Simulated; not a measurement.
**SnO2 (P4_2/mnm): Te_O, q = 0**

Wanted: the geometry of Te_O at charge 0 in SnO2 (P4_2/mnm), and the states that it brings. We take a cell of 72 host atoms with 1 O taken out and 1 Te put in.

Calculated with an electronic-structure code; plane-wave PAW DFT, r2SCAN; relaxation and single points of a defect supercell.

### Step 1. Set-up

The cell holds 72 atoms: 24 Sn, 47 O and 1 Te. Its edges and angles: a = 9.516 Å, b = 9.516 Å, c = 9.602 Å, α = 90.0°, β = 90.0°, γ = 90.0°. It derives from SnO2 (space group P4_2/mnm). Nearest the centre at fractional (0.403, 0.597, 0.500): Te28 at 0.00 Å, Sn25 at 2.06 Å, Sn62 at 2.07 Å, Sn68 at 2.07 Å, O45 at 2.61 Å, O65 at 2.92 Å, O71 at 2.92 Å, O30 at 2.92 Å.

The host's dielectric constants go in as inputs: (4.60, 4.60, 4.91) for the electrons alone, (13.48, 13.48, 10.42) with the ions, from a response run on this crystal (DFPT, PBEsol) at that run's own cell.

The cell's shortest repeat is 9.5 Å.

### Step 2. Geometry, r2SCAN

Each atom starts 0.05 Å or so off its site in a random direction: a symmetric start keeps its symmetry, and would miss off-centre moves and Jahn–Teller distortions. Forces are taken at one point at (¼, ¼, ¼).

Input file q0.relax/input.yaml:

```yaml
crystal:
  lattice:
    - [9.51550307, 0.0, 0.0]
    - [0.0, 9.51550307, 0.0]
    - [0.0, 0.0, 9.60204439]
  atoms:
    - { symbol: Sn, position: [0.25, 0.25, 0.16666667] }
    - { symbol: Sn, position: [0.0, 0.0, 0.0] }
    - { symbol: O, position: [0.09702862, 0.40297138, 0.16666667] }
    - { symbol: O, position: [0.40297138, 0.09702862, 0.16666667] }
    - { symbol: O, position: [0.15297138, 0.15297138, 0.0] }
    - { symbol: O, position: [0.34702862, 0.34702862, 0.0] }
    - { symbol: Sn, position: [0.25, 0.25, 0.5] }
    - { symbol: Sn, position: [0.0, 0.0, 0.33333333] }
    - { symbol: O, position: [0.09702862, 0.40297138, 0.5] }
    - { symbol: O, position: [0.40297138, 0.09702862, 0.5] }
    - { symbol: O, position: [0.15297138, 0.15297138, 0.33333333] }
    - { symbol: O, position: [0.34702862, 0.34702862, 0.33333333] }
    - { symbol: Sn, position: [0.25, 0.25, 0.83333333] }
    - { symbol: Sn, position: [0.0, 0.0, 0.66666667] }
    - { symbol: O, position: [0.09702862, 0.40297138, 0.83333333] }
    - { symbol: O, position: [0.40297138, 0.09702862, 0.83333333] }
    - { symbol: O, position: [0.15297138, 0.15297138, 0.66666667] }
    - { symbol: O, position: [0.34702862, 0.34702862, 0.66666667] }
    - { symbol: Sn, position: [0.25, 0.75, 0.16666667] }
    - { symbol: Sn, position: [0.0, 0.5, 0.0] }
    - { symbol: O, position: [0.09702862, 0.90297138, 0.16666667] }
    - { symbol: O, position: [0.40297138, 0.59702862, 0.16666667] }
    - { symbol: O, position: [0.15297138, 0.65297138, 0.0] }
    - { symbol: O, position: [0.34702862, 0.84702862, 0.0] }
    - { symbol: Sn, position: [0.25, 0.75, 0.5] }
    - { symbol: Sn, position: [0.0, 0.5, 0.33333333] }
    - { symbol: O, position: [0.09702862, 0.90297138, 0.5] }
    - { symbol: Te, position: [0.40297138, 0.59702862, 0.5] }
    - { symbol: O, position: [0.15297138, 0.65297138, 0.33333333] }
    - { symbol: O, position: [0.34702862, 0.84702862, 0.33333333] }
    - { symbol: Sn, position: [0.25, 0.75, 0.83333333] }
    - { symbol: Sn, position: [0.0, 0.5, 0.66666667] }
    - { symbol: O, position: [0.09702862, 0.90297138, 0.83333333] }
    - { symbol: O, position: [0.40297138, 0.59702862, 0.83333333] }
    - { symbol: O, position: [0.15297138, 0.65297138, 0.66666667] }
    - { symbol: O, position: [0.34702862, 0.84702862, 0.66666667] }
    - { symbol: Sn, position: [0.75, 0.25, 0.16666667] }
    - { symbol: Sn, position: [0.5, 0.0, 0.0] }
    - { symbol: O, position: [0.59702862, 0.40297138, 0.16666667] }
    - { symbol: O, position: [0.90297138, 0.09702862, 0.16666667] }
    - { symbol: O, position: [0.65297138, 0.15297138, 0.0] }
    - { symbol: O, position: [0.84702862, 0.34702862, 0.0] }
    - { symbol: Sn, position: [0.75, 0.25, 0.5] }
    - { symbol: Sn, position: [0.5, 0.0, 0.33333333] }
    - { symbol: O, position: [0.59702862, 0.40297138, 0.5] }
    - { symbol: O, position: [0.90297138, 0.09702862, 0.5] }
    - { symbol: O, position: [0.65297138, 0.15297138, 0.33333333] }
    - { symbol: O, position: [0.84702862, 0.34702862, 0.33333333] }
    - { symbol: Sn, position: [0.75, 0.25, 0.83333333] }
    - { symbol: Sn, position: [0.5, 0.0, 0.66666667] }
    - { symbol: O, position: [0.59702862, 0.40297138, 0.83333333] }
    - { symbol: O, position: [0.90297138, 0.09702862, 0.83333333] }
    - { symbol: O, position: [0.65297138, 0.15297138, 0.66666667] }
    - { symbol: O, position: [0.84702862, 0.34702862, 0.66666667] }
    - { symbol: Sn, position: [0.75, 0.75, 0.16666667] }
    - { symbol: Sn, position: [0.5, 0.5, 0.0] }
    - { symbol: O, position: [0.59702862, 0.90297138, 0.16666667] }
    - { symbol: O, position: [0.90297138, 0.59702862, 0.16666667] }
    - { symbol: O, position: [0.65297138, 0.65297138, 0.0] }
    - { symbol: O, position: [0.84702862, 0.84702862, 0.0] }
    - { symbol: Sn, position: [0.75, 0.75, 0.5] }
    - { symbol: Sn, position: [0.5, 0.5, 0.33333333] }
    - { symbol: O, position: [0.59702862, 0.90297138, 0.5] }
    - { symbol: O, position: [0.90297138, 0.59702862, 0.5] }
    - { symbol: O, position: [0.65297138, 0.65297138, 0.33333333] }
    - { symbol: O, position: [0.84702862, 0.84702862, 0.33333333] }
    - { symbol: Sn, position: [0.75, 0.75, 0.83333333] }
    - { symbol: Sn, position: [0.5, 0.5, 0.66666667] }
    - { symbol: O, position: [0.59702862, 0.90297138, 0.83333333] }
    - { symbol: O, position: [0.90297138, 0.59702862, 0.83333333] }
    - { symbol: O, position: [0.65297138, 0.65297138, 0.66666667] }
    - { symbol: O, position: [0.84702862, 0.84702862, 0.66666667] }
  host:
    repeats: [2, 2, 3]
    atoms:
      - { symbol: Sn, position: [0.5, 0.5, 0.5] }
      - { symbol: Sn, position: [0.0, 0.0, 0.0] }
      - { symbol: O, position: [0.19405723, 0.80594277, 0.5] }
      - { symbol: O, position: [0.80594277, 0.19405723, 0.5] }
      - { symbol: O, position: [0.30594277, 0.30594277, 0.0] }
      - { symbol: O, position: [0.69405723, 0.69405723, 0.0] }
basis:
  ecutwfc: 500
  xc_grid: 2
hamiltonian:
  xc: r2scan
  pseudopotentials: { kind: paw, paw: { folder: soft_1 } }
kpoints:
  mp_grid: { grid: [1, 1, 1], shift: [0.25, 0.25, 0.25] }
scf:
  occupations: { method: fixed }
  max_iter: 60
output:
  forces: true
  charged_corrections:
    epsilon: [4.6, 4.6, 4.91]
    static_epsilon: [13.48, 13.48, 10.42]
    defect_position: [0.402971, 0.597029, 0.5]
relax:
  f_tol: 0.02
  max_steps: 80
  random_displacement: { amplitude: 0.05, seed: 1166 }
checkpoint:
  write: "../q0.relax.run"
  compress: false
  write_wavefunctions: true
  write_every: 100000
```

On the command line:

```
$ dft run input.yaml --threads 4 --pin off --max-ram 15073MiB --backend cpu --events-out ev --progress --plain --runs-dir out
```

Numbers of over 12 decimals in the logs are rounded to 6 here.

The program printed:

```text
[... repeated set-up lines and file paths are left out, and long positions are rounded to six places ...]
Engine: dft, aarch64-unknown-linux-gnu
Pseudopotentials: kind: paw
Pseudopotential: Sn, paw, valence charge 14, recommended cutoff 500 eV (meta_gga), soft_1/Sn.paw
Pseudopotential: O, paw, valence charge 6, recommended cutoff 500 eV (meta_gga), soft_1/O.paw
Pseudopotential: Te, paw, valence charge 16, recommended cutoff 500 eV (meta_gga), soft_1/Te.paw
Functional definition: r2SCAN
  parameter k0 = 0.174
  parameter k1 = 0.065
  parameter a1 = 4.9479
  exchange = r2scan_x(k0 = k0, k1 = k1, a1 = a1)
  correlation = r2scan_c
Crystal: 72 atoms, lattice volume = 869.415 Å³
Basis set: ecut = 500 eV, 22119 PW (Γ), exchange–correlation on 144×144×144 points (8 copies of the dense FFT grid, shifted against one another)
Bands: 389, of which v1, the nominal top of the filled ones, is band 317 counted from 1 (316 counted from 0)
Symmetry: 1 space group operations
k-points: 1
Non-local potential: Sn, projectors of the file, l = 0: 2, l = 1: 2, l = 2: 2, l = 3: 1
Non-local potential: O, projectors of the file, l = 0: 2, l = 1: 2, l = 2: 1
Non-local potential: Te, projectors of the file, l = 0: 2, l = 1: 2, l = 2: 2, l = 3: 1
PAW form: soft (Blöchl's): semilocal exchange-correlation on the pseudo side does not see the compensation charge
PAW frozen core: Sn, regenerated for the run's functional (the file was generated under x = pbe(κ = 0.804, μ = 0.219515), c = pbe(β = 0.066725))
PAW frozen core: O, regenerated for the run's functional (the file was generated under x = pbe(κ = 0.804, μ = 0.219515), c = pbe(β = 0.066725))
PAW frozen core: Te, regenerated for the run's functional (the file was generated under x = pbe(κ = 0.804, μ = 0.219515), c = pbe(β = 0.066725))
PAW one-centre angular grid: Sn, 590 points (default); XC on 160 Gauss nodes
PAW one-centre angular grid: O, 302 points (default); XC on 160 Gauss nodes
PAW one-centre angular grid: Te, 590 points (default); XC on 160 Gauss nodes
Initial density: superposition of atomic densities (chi_scale 0.1, normalization cell, long waves kept (reshape's long-wave potential 0.68 eV rms))
Initial wavefunctions: pseudopotential atomic-orbital guess
Functional: x = r2scan, c = r2scan; τ floored in thin density (d = 2e-4 eV/Å³)
SCF iter   1: F=—  HF=-178644.103526 eV  |F-HF|=—  |Δ(HF+E_count)|=         —  Δρ=8.23e-2  dr2=5.80e1  dr2_τ=6.03e0  ethr=3.10e-3  ⟨swp⟩=8.0  Hψ=1350  notcnv=0  defer=69
preconditioner: auto → Resta (q_TF=auto, 2.588 Å⁻¹)  ε∞=3.2  [insulator: Δε(μ)=2.868 eV  Ē_g=20.997 eV  n_scr=250 (ndim 8)  ℏωp=31.5 eV  f_vac=0.000  ε∞_Penn≈3.2]
SCF iter   2: F=—  HF=-178637.139944 eV  |F-HF|=—  |Δ(HF+E_count)|=    6.96e0  Δρ=4.08e-2  dr2=1.09e1  dr2_τ=7.13e-1  ethr=3.10e-3  ⟨swp⟩=4.0  Hψ=750  notcnv=0  defer=69
SCF iter   3: F=—  HF=-178637.792335 eV  |F-HF|=—  |Δ(HF+E_count)|=   6.52e-1  Δρ=1.26e-2  dr2=1.30e0  dr2_τ=1.13e-1  ethr=1.73e-3  ⟨swp⟩=3.0  Hψ=641  notcnv=0  defer=70
SCF iter   4: F=—  HF=-178637.797869 eV  |F-HF|=—  |Δ(HF+E_count)|=   5.53e-3  Δρ=3.61e-3  dr2=6.80e-2  dr2_τ=8.42e-3  ethr=2.04e-4  ⟨swp⟩=3.0  Hψ=740  notcnv=0  defer=70
SCF iter   5: F=—  HF=-178637.816972 eV  |F-HF|=—  |Δ(HF+E_count)|=   1.91e-2  Δρ=1.05e-3  dr2=7.13e-3  dr2_τ=9.59e-4  ethr=1.07e-5  ⟨swp⟩=3.0  Hψ=637  notcnv=0  defer=70
SCF iter   6: F=—  HF=-178637.818814 eV  |F-HF|=—  |Δ(HF+E_count)|=   1.84e-3  Δρ=5.06e-4  dr2=1.69e-3  dr2_τ=2.16e-4  ethr=1.13e-6  ⟨swp⟩=2.0  Hψ=514  notcnv=0  defer=70
SCF iter   7: F=—  HF=-178637.818696 eV  |F-HF|=—  |Δ(HF+E_count)|=   1.18e-4  Δρ=1.07e-4  dr2=7.81e-5  dr2_τ=9.17e-6  ethr=2.66e-7  ⟨swp⟩=2.0  Hψ=511  notcnv=0  defer=70
SCF iter   8: F=—  HF=-178637.818733 eV  |F-HF|=—  |Δ(HF+E_count)|=   3.72e-5  Δρ=4.92e-5  dr2=1.74e-5  dr2_τ=1.73e-6  ethr=1.58e-9  ⟨swp⟩=5.0  Hψ=1484  notcnv=0
SCF iter   9: F=-178637.818733 eV  HF=-178637.818733 eV  |F-HF|=1.55e-7  |Δ(HF+E_count)|=   3.27e-7  Δρ=1.39e-5  dr2=1.42e-6  dr2_τ=1.58e-7  ethr=1.58e-9  ⟨swp⟩=4.0  Hψ=1209  notcnv=0
SCF 1 converged in 9 iterations: F = -178637.818733 eV  dr2 = 1.42e-6
  greatest PAW one-centre occupation: 0.999 electrons in one spin orbital (limit 2), on the Te atom at site 27 (counted from 0), in its partial waves of l = 2
relax step   1: F+E_penalty+E_count = -178637.81873296 eV  Δ(F+E_penalty+E_count) = +0.000e0 eV  max|allowed force component| = 1.868e1 eV/Å  Δτ_max = 0.0000 Å  (9 SCF iters, dr2 threshold 1.00e-5 eV, accepted)
[... the SCF cycles and remarks between the steps are left out from here to the last step ...]
relax step   2: F+E_penalty+E_count = -178646.24572447 eV  Δ(F+E_penalty+E_count) = -8.427e0 eV  max|allowed force component| = 7.278e0 eV/Å  Δτ_max = 0.1949 Å  (6 SCF iters, dr2 threshold 1.00e-4 eV, accepted)
relax step   3: F+E_penalty+E_count = -178649.71666849 eV  Δ(F+E_penalty+E_count) = -3.471e0 eV  max|allowed force component| = 2.525e0 eV/Å  Δτ_max = 0.1952 Å  (7 SCF iters, dr2 threshold 1.00e-4 eV, accepted)
relax step   4: F+E_penalty+E_count = -178650.32879370 eV  Δ(F+E_penalty+E_count) = -6.121e-1 eV  max|allowed force component| = 3.958e-1 eV/Å  Δτ_max = 0.1250 Å  (6 SCF iters, dr2 threshold 1.00e-4 eV, accepted)
relax step   5: F+E_penalty+E_count = -178650.36321587 eV  Δ(F+E_penalty+E_count) = -3.442e-2 eV  max|allowed force component| = 2.020e-1 eV/Å  Δτ_max = 0.0914 Å  (6 SCF iters, dr2 threshold 9.79e-6 eV, accepted)
relax step   6: F+E_penalty+E_count = -178650.45595862 eV  Δ(F+E_penalty+E_count) = -9.274e-2 eV  max|allowed force component| = 4.835e-1 eV/Å  Δτ_max = 0.1953 Å  (8 SCF iters, dr2 threshold 2.55e-6 eV, accepted)
relax step   7: F+E_penalty+E_count = -178650.59614289 eV  Δ(F+E_penalty+E_count) = -1.402e-1 eV  max|allowed force component| = 5.462e-1 eV/Å  Δτ_max = 0.1991 Å  (5 SCF iters, dr2 threshold 6.09e-5 eV, accepted)
relax step   8: F+E_penalty+E_count = -178650.78168978 eV  Δ(F+E_penalty+E_count) = -1.855e-1 eV  max|allowed force component| = 5.892e-1 eV/Å  Δτ_max = 0.1960 Å  (6 SCF iters, dr2 threshold 1.00e-4 eV, accepted)
relax step   9: F+E_penalty+E_count = -178650.91361416 eV  Δ(F+E_penalty+E_count) = -1.319e-1 eV  max|allowed force component| = 1.839e-1 eV/Å  Δτ_max = 0.2000 Å  (6 SCF iters, dr2 threshold 1.00e-4 eV, accepted)
relax step  10: F+E_penalty+E_count = -178650.91838882 eV  Δ(F+E_penalty+E_count) = -4.775e-3 eV  max|allowed force component| = 1.437e-1 eV/Å  Δτ_max = 0.0368 Å  (6 SCF iters, dr2 threshold 3.30e-6 eV, accepted)
relax step  11: F+E_penalty+E_count = -178650.92693388 eV  Δ(F+E_penalty+E_count) = -8.545e-3 eV  max|allowed force component| = 4.088e-2 eV/Å  Δτ_max = 0.0208 Å  (6 SCF iters, dr2 threshold 2.01e-6 eV, accepted)
relax step  12: F+E_penalty+E_count = -178650.92855913 eV  Δ(F+E_penalty+E_count) = -1.625e-3 eV  max|allowed force component| = 5.163e-2 eV/Å  Δτ_max = 0.0313 Å  (8 SCF iters, accepted)
relax step  13: F+E_penalty+E_count = -178650.92952419 eV  Δ(F+E_penalty+E_count) = -9.651e-4 eV  max|allowed force component| = 2.252e-2 eV/Å  Δτ_max = 0.0235 Å  (8 SCF iters, accepted)
relax step  14: F+E_penalty+E_count = -178650.93011347 eV  Δ(F+E_penalty+E_count) = -5.893e-4 eV  max|allowed force component| = 2.584e-2 eV/Å  Δτ_max = 0.0280 Å  (8 SCF iters, accepted)
relax step  15: F+E_penalty+E_count = -178650.93089346 eV  Δ(F+E_penalty+E_count) = -7.800e-4 eV  max|allowed force component| = 2.395e-2 eV/Å  Δτ_max = 0.0418 Å  (8 SCF iters, accepted)
relax step  16: F+E_penalty+E_count = -178650.93346833 eV  Δ(F+E_penalty+E_count) = -2.575e-3 eV  max|allowed force component| = 8.761e-2 eV/Å  Δτ_max = 0.0685 Å  (8 SCF iters, dr2 threshold 4.93e-7 eV, accepted)
relax step  17: F+E_penalty+E_count = -178650.94796958 eV  Δ(F+E_penalty+E_count) = -1.450e-2 eV  max|allowed force component| = 4.747e-1 eV/Å  Δτ_max = 0.1951 Å  (8 SCF iters, dr2 threshold 6.60e-6 eV, accepted)
relax step  18: F+E_penalty+E_count = -178650.94052115 eV  Δ(F+E_penalty+E_count) = +7.448e-3 eV  max|allowed force component| = 6.638e-1 eV/Å  Δτ_max = 0.1932 Å  (6 SCF iters, dr2 threshold 1.00e-4 eV, rejected (line search))
relax step  19: F+E_penalty+E_count = -178650.99429701 eV  Δ(F+E_penalty+E_count) = -4.633e-2 eV  max|allowed force component| = 1.202e-1 eV/Å  Δτ_max = 0.0966 Å  (9 SCF iters, accepted)
relax step  20: F+E_penalty+E_count = -178651.00036027 eV  Δ(F+E_penalty+E_count) = -6.063e-3 eV  max|allowed force component| = 3.929e-2 eV/Å  Δτ_max = 0.0423 Å  (7 SCF iters, dr2 threshold 9.28e-7 eV, accepted)
relax step  21: F+E_penalty+E_count = -178650.99928258 eV  Δ(F+E_penalty+E_count) = +1.078e-3 eV  max|allowed force component| = 7.328e-2 eV/Å  Δτ_max = 0.0280 Å  (7 SCF iters, rejected (line search))
relax step  22: F+E_penalty+E_count = -178651.00114027 eV  Δ(F+E_penalty+E_count) = -7.800e-4 eV  max|allowed force component| = 2.058e-2 eV/Å  Δτ_max = 0.0076 Å  (7 SCF iters, accepted)
SCF iter   1: F=—  HF=-178651.000055 eV  |F-HF|=—  |Δ(HF+E_count)|=         —  Δρ=1.98e-4  dr2=1.75e-4  dr2_τ=1.47e-3  ethr=1.84e-7  ⟨swp⟩=5.0  Hψ=871  notcnv=0  defer=70
SCF iter   2: F=—  HF=-178651.000223 eV  |F-HF|=—  |Δ(HF+E_count)|=   1.67e-4  Δρ=9.12e-5  dr2=3.36e-5  dr2_τ=2.53e-6  ethr=2.76e-8  ⟨swp⟩=2.0  Hψ=735  notcnv=0  defer=68
SCF iter   3: F=—  HF=-178651.001297 eV  |F-HF|=—  |Δ(HF+E_count)|=   1.07e-3  Δρ=3.00e-5  dr2=4.91e-6  dr2_τ=6.01e-7  ethr=5.30e-9  ⟨swp⟩=2.0  Hψ=633  notcnv=0  defer=68
SCF iter   4: F=—  HF=-178651.001299 eV  |F-HF|=—  |Δ(HF+E_count)|=   2.42e-6  Δρ=1.60e-5  dr2=1.73e-6  dr2_τ=2.21e-7  ethr=7.74e-10  ⟨swp⟩=2.0  Hψ=633  notcnv=0  defer=68
SCF iter   5: F=-178651.001299 eV  HF=-178651.001299 eV  |F-HF|=6.14e-9  |Δ(HF+E_count)|=   1.52e-7  Δρ=3.25e-6  dr2=8.52e-8  dr2_τ=7.64e-9  ethr=1.58e-11  ⟨swp⟩=3.0  Hψ=1535  notcnv=0
SCF 23 converged in 5 iterations: F = -178651.001299 eV  dr2 = 8.52e-8
relax step  23: F+E_penalty+E_count = -178651.00129893 eV  Δ(F+E_penalty+E_count) = -1.587e-4 eV  max|allowed force component| = 5.870e-3 eV/Å  Δτ_max = 0.0026 Å  (5 SCF iters, accepted)
NSCF: frozen V_eff on 1 k-points
the band table was solved once a step of the walk had ended and its energy, with any forces and stress, was formed, with the checks that follow a solve (1677 applications of the Hamiltonian). They found nothing against the state; [...]
iter 1 solved again at ethr=1.35e-11 eV; its pass at ethr=3.10e-3 eV (dr2=8.55e-8 eV) is discarded
SCF iter   1: F=—  HF=-178651.001299 eV  |F-HF|=—  |Δ(HF+E_count)|=         —  Δρ=3.25e-6  dr2=8.53e-8  dr2_τ=7.66e-9  ethr=1.35e-11  ⟨swp⟩=1.0  Hψ=1082  notcnv=0
SCF iter   2: F=-178651.001299 eV  HF=-178651.001299 eV  |F-HF|=9.84e-9  |Δ(HF+E_count)|=   4.60e-9  Δρ=1.70e-6  dr2=2.45e-8  dr2_τ=1.69e-9  ethr=1.34e-11  ⟨swp⟩=4.0  Hψ=1117  notcnv=0
SCF 24 converged in 2 iterations: F = -178651.001299 eV  dr2 = 2.45e-8
NSCF: frozen V_eff on 1 k-points
the band table was solved once a step of the walk had ended and its energy, with any forces and stress, was formed, with the checks that follow a solve (1235 applications of the Hamiltonian). They found nothing against the state; [...]
SCF converged after 2 iterations
Free energy (F): -178651.001299 eV
Harris-Foulkes:  -178651.001299 eV  (|F-HF|=9.84e-9)
Internal energy: -178651.001299 eV  (E = F + TS)
E sigma→0 (E₀):  -178651.001299 eV
Fermi energy:    10.695204 eV
--- Per-component energies (eV) ---
  E_band       = -1914.132671
  E_kinetic    = 12292.447820
  E_local      = -38691.975316  (includes V_loc(G=0)·N_el)
  E_nonlocal   = 5996.401982
  E_hartree    = 17851.279811
  E_xc         = -6209.535053
  E_vxc        = -6933.644515  (∫ρ·V_xc dr)
  E_paw        = -118053.959532  (= ΣΔE_a)
  E_vpaw       = -10713.245866  (= ΣTr[D̂ρ^β])
  E_aug_tail   = 0.015027  (compensation charges beyond the density's cutoff)
  E_vtau       = 433.308729  (kinetic-family band-sum trace: ∫τ·v_τ [+ j·A + Jᵃ·Aᵃ] dr)
  E_ewald      = -51852.107387
  E_core_change = 16.431349  (= ΣΔE_core)
  E_smearing   = -0.000000  (= −TS)
  E_closure    = -0.000000  (closes the sum)
  Σ components = -178651.001299   (vs F -178651.001299, Δ=0.00e0)
--- Forces (eV/Å), atoms counted from 1 ---
  atom   1  Sn    -0.00049211     0.00041183    -0.00047928
  atom   2  Sn    -0.00108844     0.00024356    -0.00112065
  [... 22 atoms left out ...]
  atom  25  Sn    -0.00023418    -0.00146221    -0.00001975
  [... 2 atoms left out ...]
  atom  28  Te    -0.00381647     0.00101414    -0.00448825
  atom  29  O      0.00003120    -0.00144024     0.00123325
  [... 5 atoms left out ...]
  atom  35  O      0.00145152     0.00143403     0.00194383
  atom  36  O     -0.00030085    -0.00071632    -0.00092392
  [... 8 atoms left out ...]
  atom  45  O     -0.00221807     0.00156929     0.00149900
  [... 16 atoms left out ...]
  atom  62  Sn    -0.00087772     0.00207075     0.00117167
  [... 2 atoms left out ...]
  atom  65  O      0.00167314     0.00045498    -0.00100388
  [... 2 atoms left out ...]
  atom  68  Sn     0.00579892    -0.00218317     0.00520170
  [... 2 atoms left out ...]
  atom  71  O     -0.00131451     0.00084247    -0.00075266
  [... 1 atom left out ...]
  max |Σ_I F_I| component: 1.51e-3 eV/Å
--- Band table (eV) ---
  k-point 0: bands = ["-26.0916", "-26.0850", "-26.0350", "-25.9570", [... 381 left out ...] "21.1224", "21.1766", "21.2533", "21.2763"]
--- Relaxed structure (23 steps of the walk, 21 accepted, 0 SCFs on fresh bases) ---
  F+E_penalty+E_count = -178651.00129893 eV   max|allowed force component| = 5.870e-3 eV/Å
  atoms:
    - { symbol: Sn, position: [0.252313, 0.246486, 0.166079] }
    - { symbol: Sn, position: [0.001888, -0.000875, -0.000102] }
    [... 22 atoms left out ...]
    - { symbol: Sn, position: [0.279434, 0.850306, 0.499842] }
    [... 2 atoms left out ...]
    - { symbol: Te, position: [0.318198, 0.580709, 0.499957] }
    - { symbol: O, position: [0.133282, 0.666318, 0.319119] }
    [... 5 atoms left out ...]
    - { symbol: O, position: [0.132052, 0.667514, 0.681021] }
    - { symbol: O, position: [0.354598, 0.863323, 0.691793] }
    [... 8 atoms left out ...]
    - { symbol: O, position: [0.609342, 0.404414, 0.499769] }
    [... 16 atoms left out ...]
    - { symbol: Sn, position: [0.512104, 0.492887, 0.325490] }
    [... 2 atoms left out ...]
    - { symbol: O, position: [0.656152, 0.654461, 0.331388] }
    [... 2 atoms left out ...]
    - { symbol: Sn, position: [0.512104, 0.492431, 0.674215] }
    [... 2 atoms left out ...]
    - { symbol: O, position: [0.656005, 0.654349, 0.668297] }
    [... 1 atom left out ...]
```

Elapsed: 13 min, on 4 threads of Arm Neoverse V1, shared host; peak memory 2.8 GiB; 46 min of CPU time.

(Continued in part 2 of 2.)

[Logs are printed without paths, hosts, clocks, repeated set-up lines and the standing remarks that a program may print on its own settings, such as how far it seeks lower states.]

[Hosts, paths, dates, database ids (printed as entryN), source tags and the programs' standing remarks are cut or masked in the printed files.]

[A defect's name tells the site on which it was built; relaxed atoms can leave that site.]

[For some hosts the program warned that the k-mesh of the response run may be too coarse for force constants and the static dielectric constant; such warnings are not shown here.]
